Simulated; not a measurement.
# Phonons of HfS2 (P-3m1) against volume, part 2 of 2

Wanted: Grüneisen parameters and pressure coefficients of the modes of HfS2 (P-3m1).

DFT PBE+D3(BJ), scalar-relativistic, plane waves, PAW; PAW set soft_1.

So far, highest optical mode at the zone centre (no LO-TO term) (cm⁻¹): step 4 (zone-centre response at rest) 331; step 6 (volume ratio 1.06) 321.

### Step 8. Zone-centre modes of the member: 0.9 times the volume at rest

The zone-centre modes follow for 0.9 times the volume at rest, with the response to a field.

Input file input.yaml:

```yaml
crystal:
  lattice:
    - [3.5261795377, 0.0, 0.0]
    - [-1.7630897689, 3.0537610579, 0.0]
    - [0.0, 0.0, 5.4289410911]
  atoms:
    - { symbol: S, position: [0.6666666667, 0.3333333333, 0.729221793] }
    - { symbol: S, position: [0.3333333333, 0.6666666667, 0.270778207] }
    - { symbol: Hf, position: [0.0, 0.0, 0.0] }
kpoints:
  mp_grid: { grid: [9, 9, 6] }
hamiltonian:
  xc: pbe
  dispersion: d3bj
  pseudopotentials: { kind: paw, paw: { folder: soft_1 } }
scf:
  occupations: { method: fixed }
output:
  eigenvalues: true
phonons:
  method: dfpt
  dielectric: true
  rigid_motions: translations
```

Command:

```bash
dft run input.yaml --threads 4 --pin off --max-ram 10240MiB --backend cpu --events-out ev --progress --plain --runs-dir out
```

Run time: 99 s. Hardware: 4 threads of Arm Neoverse V1, shared host; peak memory 1.9 GiB; 6.3 min of CPU time.

This step gave:

```
sum-rule residual before enforcement                    : 4.62e-5 eV/Å²
miss of the charge sum rule                             : 0.001765 e
estimated error of the dielectric tensor                : 0.04940
estimated error of the Born charges                     : 0.03809 e
highest optical mode at the zone centre (no LO-TO term) : 359.8 cm⁻¹
lowest optical zone-centre mode                         : 166.6 cm⁻¹
mean high-frequency dielectric constant                 : 11.06
largest Born charge (third of the trace)                : 5.272 e
mean static dielectric constant                         : 30.65
top of the zone-centre spectrum with the field          : 359.8 cm⁻¹
```

Without the LO-TO term. Patterns of degenerate modes are one choice out of their space. The modes at Γ (shares of kinetic energy by element, %):

```tsv
mode	frequency (cm⁻¹)	symmetry	S %	Hf %
1	0.0	acoustic	26	74
2	0.0	acoustic	26	74
3	0.0	acoustic	26	74
4	166.6	Eu	74	26
5	166.6	Eu	74	26
6	269.4	Eg	100	0
7	269.4	Eg	100	0
8	320.7	A2u	74	26
9	359.8	A1g	100	0
```

Transverse modes. Infrared lines, with heights relative to the strongest:

```tsv
position (cm⁻¹)	label	relative intensity
167	Eu	100
269	Eg	0.0
321	A2u	6.5
360	A1g	0.0
```

Without the LO-TO term the lowest optical mode is real, 167 cm⁻¹, and the highest lies at 359.8 cm⁻¹.

The log warns of the k mesh: “the force constants stand on the 9×9×6 k-mesh, whose period is 12.35 times the interband length at k = (0.0000, 0.4444, 0.1667), direct gap 2.206 eV, under 14: take them and everything formed from them as unconverged”. So the frequencies of this run count as unconverged too.

### Step 9. All members side by side

The members are set side by side, also those not shown above.

Each row is one cell with its response, relaxed at fixed volume as far as symmetry leaves anything free; energies are extrapolated to zero smearing, and E0 is that at rest; the axis is the Cartesian z axis of the cell; shape and atoms are relaxed in each cell where symmetry leaves them free. State of the crystal along the series:

```tsv
volume ratio	V (Å³/atom)	pressure (GPa)	E - E0 (meV/atom)	first cell vector (Å)	third cell vector (Å)	gap on mesh (eV)	ε∞ along the axis	ε∞ across the axis, mean	ε0 along the axis	ε0 across the axis, mean	largest Born charge in size, a third of the trace (e)	top mode with the field, highest of q along x, y and z (cm⁻¹)
0.9	19.49	5.411	31.25	3.526	5.429	0.3238	8.329	12.43	9.337	41.31	5.272	359.8
0.92	19.92	3.935	18.67	3.546	5.488	0.4434	7.691	11.98	8.628	41.48	5.237	352.7
0.94	20.35	2.672	9.785	3.564	5.551	0.5584	7.133	11.6	8.004	41.75	5.208	346.3
0.96	20.79	1.607	4.048	3.58	5.619	0.6698	6.638	11.25	7.446	41.98	5.177	340.6
0.98	21.22	0.7216	0.94	3.594	5.691	0.7776	6.194	10.94	6.942	42.27	5.152	335.5
0.99	21.43	0.338	0.2267	3.6	5.728	0.8301	5.99	10.8	6.708	42.38	5.14	333.1
1	21.65	0.005561	0	3.606	5.768	0.8824	5.794	10.66	6.483	42.53	5.133	331
1.02	22.09	-0.5716	0.8039	3.617	5.849	0.9833	5.433	10.41	6.065	42.6	5.106	327.2
1.04	22.52	-1.01	2.967	3.625	5.936	1.067	5.103	10.18	5.681	42.61	5.083	324
1.06	22.95	-1.324	6.15	3.632	6.027	1.137	4.802	9.963	5.329	42.51	5.063	321.4
```

Without the LO-TO term; each mode is tracked from rest by its pattern, and modes that stay within 0.3 cm⁻¹ of each other stand once; shape and atoms are relaxed in each cell where symmetry leaves them free. Optical modes along the series:

```tsv
V (Å³/atom)	mode 4 Eu (cm⁻¹)	mode 6 Eg (cm⁻¹)	mode 8 A2u (cm⁻¹)	mode 9 A1g (cm⁻¹)
19.49	166.6	269.4	320.7	359.8
19.92	162.9	266.5	316.4	352.7
20.35	159.4	263.8	312.6	346.3
20.79	156.1	261.4	309.4	340.6
21.22	153.1	259.1	306.6	335.5
21.43	151.7	258.1	305.4	333.1
21.65	150.4	257.2	304.4	331
22.09	148.1	255.5	302.7	327.2
22.52	146.2	254.1	301.4	324
22.95	144.7	253	300.6	321.4
```

From cubic fits (parabolas where under five rows exist) of ln ω and P against ln V through the rows within about 4 % of rest: γ = −d ln ω / d ln V and dω/dP = γ ω / B. Slopes at rest:

```tsv
mode	fitted frequency at rest (cm⁻¹)	Grüneisen parameter γ	dω/dP (cm⁻¹/GPa)
mode 4 Eu	150.4	0.82	3.85
mode 6 Eg	257.2	0.35	2.81
mode 8 A2u	304.4	0.32	3.05
mode 9 A1g	331	0.63	6.44
```

### Step 10. What came out

```json
{"members": "10", "highest optical mode at the zone centre (no LO-TO term), at rest": "331.0 cm⁻¹", "bulk modulus at rest": "32.1 GPa", "mode 4 Eu, γ": "0.82", "mode 6 Eg, γ": "0.35", "mode 8 A2u, γ": "0.32", "mode 9 A1g, γ": "0.63"}
```

What this shows: The series spans -1.3 to 5.4 GPa, and the slope at rest gives a bulk modulus of 32 GPa. Among the modes in the table of slopes γ runs from 0.32 (mode 8 A2u) to 0.82 (mode 4 Eu). ε∞ along z is 5.79 at rest, with d ln ε∞ / d ln V = -3.28. One k mesh and one cutoff serve the ground states and modes of all volumes; the field response picks its own mesh. With the field response the log warns that the k mesh is coarse for the force constants too, so the frequencies are to be taken as unconverged. These are harmonic frequencies at zero temperature: anharmonic shifts, linewidths and thermal expansion are left out. Spin-orbit coupling is left out, which can matter for the heavy elements here. In the phonons the program holds the C6 weights of the dispersion term fixed, leaving out their change with coordination. Only the zone centre was solved, so an instability at another wavevector cannot show here.

Computed beside measured:

| quantity | measured | PBE+D3(BJ), PAW; PAW set soft_1 |
| --- | --- | --- |
| lattice constant a (Å) | 3.63 | 3.606 (-0.7 %) |
| lattice constant c (Å) | 5.86 | 5.768 (-1.6 %) |

Measured values from pmc:9565717 (2022).

Verdict: The lattice constant a is off by -0.7 %: good agreement. The lattice constant c is off by -1.6 %: fair agreement. The grades are ours: good and fair within 0.7 and 1.5 % for the lattice constant a and 0.8 and 2 % for the lattice constant c. Zero-point motion and thermal expansion are not in the computed lattice constants. Limits of convergence are named above.

[Logs are printed without paths, hosts, clocks, repeated set-up lines and the standing remarks that a program may print on its own settings, such as how far it seeks lower states.]

[Hosts, paths, dates, database ids (printed as entryN), source tags and the programs' standing remarks are cut or masked in the printed files.]
